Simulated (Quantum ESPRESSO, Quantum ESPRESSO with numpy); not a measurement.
## AgCl (Chlorargyrite): |S| of electrons against n = N_ionised, fitted and tested on a withheld row

The database entry behind the starting cell differs from later determinations by our own check (an axis about 1.4 % short against later determinations), so it need not match the best structure at ambient conditions.

System: AgCl (Chlorargyrite), 1 Ag and 1 Cl in the cell, space group Fm-3m. Cell as run: a = 3.868, b = 3.868, c = 3.868 Å, angles 60.0, 60.0, 60.0°, 2 atoms. From the study “What limits the mobility in AgCl (Chlorargyrite)”.

Method: DFT LDA, scalar-relativistic, plane waves, PseudoDojo norm-conserving pseudopotentials (Quantum ESPRESSO 7.5). Settings shared by all rows: cutoff 86 Ry, fixed occupations. The relaxation-time mobilities include in-scattering, computed again from the inputs after a first pass without it. The continuum model cannot tell whether a carrier traps itself on a few atoms, as holes do in many halides and oxides. Two models stand side by side: the polaron model dresses the carrier and counts polar modes alone, while the relaxation-time model keeps the bare mass and adds acoustic and impurity scattering, so their mobilities need not agree. Hellwarth's formula also reads low where kT is well under the phonon energy, by about 3kT/2ħω. These are closed-form models on parabolic, isotropic bands, good for trends.

Parabolic valleys; elastic rates added, polar scattering with in-scattering (Rode's ladder).

The table, with one value held back:

```
n = N_ionised (cm⁻³)  |S| of electrons (μV/K)
            1.000e15                      913
            1.000e16                        ?
            1.000e17                      519
            1.000e18                      330
            1.000e19                      155
            1.000e20                       43
```

Fit the rows given and predict the |S| of electrons at n = N_ionised = 1.000e16 cm⁻³.

**Law.** For a non-degenerate semiconductor the Seebeck coefficient moves by (k/e) ln 10 = 198 μV/K for each decade of carriers, a straight line in log10 n. Only rows with |S| over 200 μV/K (a picked bound, near the onset of degeneracy) and past any maximum of |S| are used. In symbols, S = c0 + c1 log10 n, with |S| of electrons in μV/K.

**Fit.** Least squares on 3 rows: the means are 16.6667 for log10 n and 587.333 for the value; the sums about the means are Sxx = 4.66667 and Sxy = -908.667. So c1 = Sxy/Sxx = -194.71 and c0 = 587.333 − c1 × 16.6667 = 3832.57.

| n = N_ionised (cm⁻³) | log10 n | computed | fit | computed − fit |
| --- | --- | --- | --- | --- |
| 1.000e15 | 15 | 913 | 911.9 | 1.1 |
| 1.000e17 | 17 | 519 | 522.5 | -3.5 |
| 1.000e18 | 18 | 330 | 327.8 | 2.2 |

The slope is -195 μV/K a decade, 98 % of the non-degenerate 198.

**Prediction.** At n = N_ionised = 1.000e16 cm⁻³, log10 n = 16, so the law predicts 717.2 μV/K. The computed value is 715 μV/K, 2.2 below the prediction (0.3 % of it). The row lies between fitted rows, so this is an interpolation.

Measured cost of this study's runs, whether or not they are used above (LDA, AgCl, 2 atoms, cutoff 86 Ry), on shared hosts:

| program | run | k-mesh | dense mesh | hardware | runs | wall time |
| --- | --- | --- | --- | --- | --- | --- |
| Quantum ESPRESSO's pw.x | SCF | 6×6×6 | – | 8 MPI ranks of Arm Neoverse V2 | 1 | 2.5 s |
| Quantum ESPRESSO's pw.x | SCF | 8×8×8 | – | 8 MPI ranks of Arm Neoverse V2 | 7 | 5 to 9.7 s each |
| Quantum ESPRESSO's pw.x | states at fixed density | 20×20×20 | 20×20×20 | 8 MPI ranks of Arm Neoverse V2 | 1 | 21 s |
| Quantum ESPRESSO's pw.x | bands at fixed density | – | – | 8 MPI ranks of Arm Neoverse V2 | 7 | 1.4 to 10 s each |
| Quantum ESPRESSO's ph.x | phonons by linear response | 8×8×8 | – | 8 MPI ranks of Arm Neoverse V2 | 1 | 1.9 min |
| Quantum ESPRESSO's dynmat.x | zone-centre modes, IR and Raman | 8×8×8 | – | 1 thread of Arm Neoverse V2 | 2 | 0.51 to 0.52 s each |

Each time is that of one step. Some steps read the files of earlier runs, which need not all be listed here.

[Launcher and loader lines and one remark on files are left out of these logs.]

[Logs are printed without paths, hosts, clocks, repeated set-up lines and the standing remarks that a program may print on its own settings, such as how far it seeks lower states.]

[Hosts, paths, dates, database ids (printed as entryN), source tags and the programs' standing remarks are cut or masked in the printed files.]
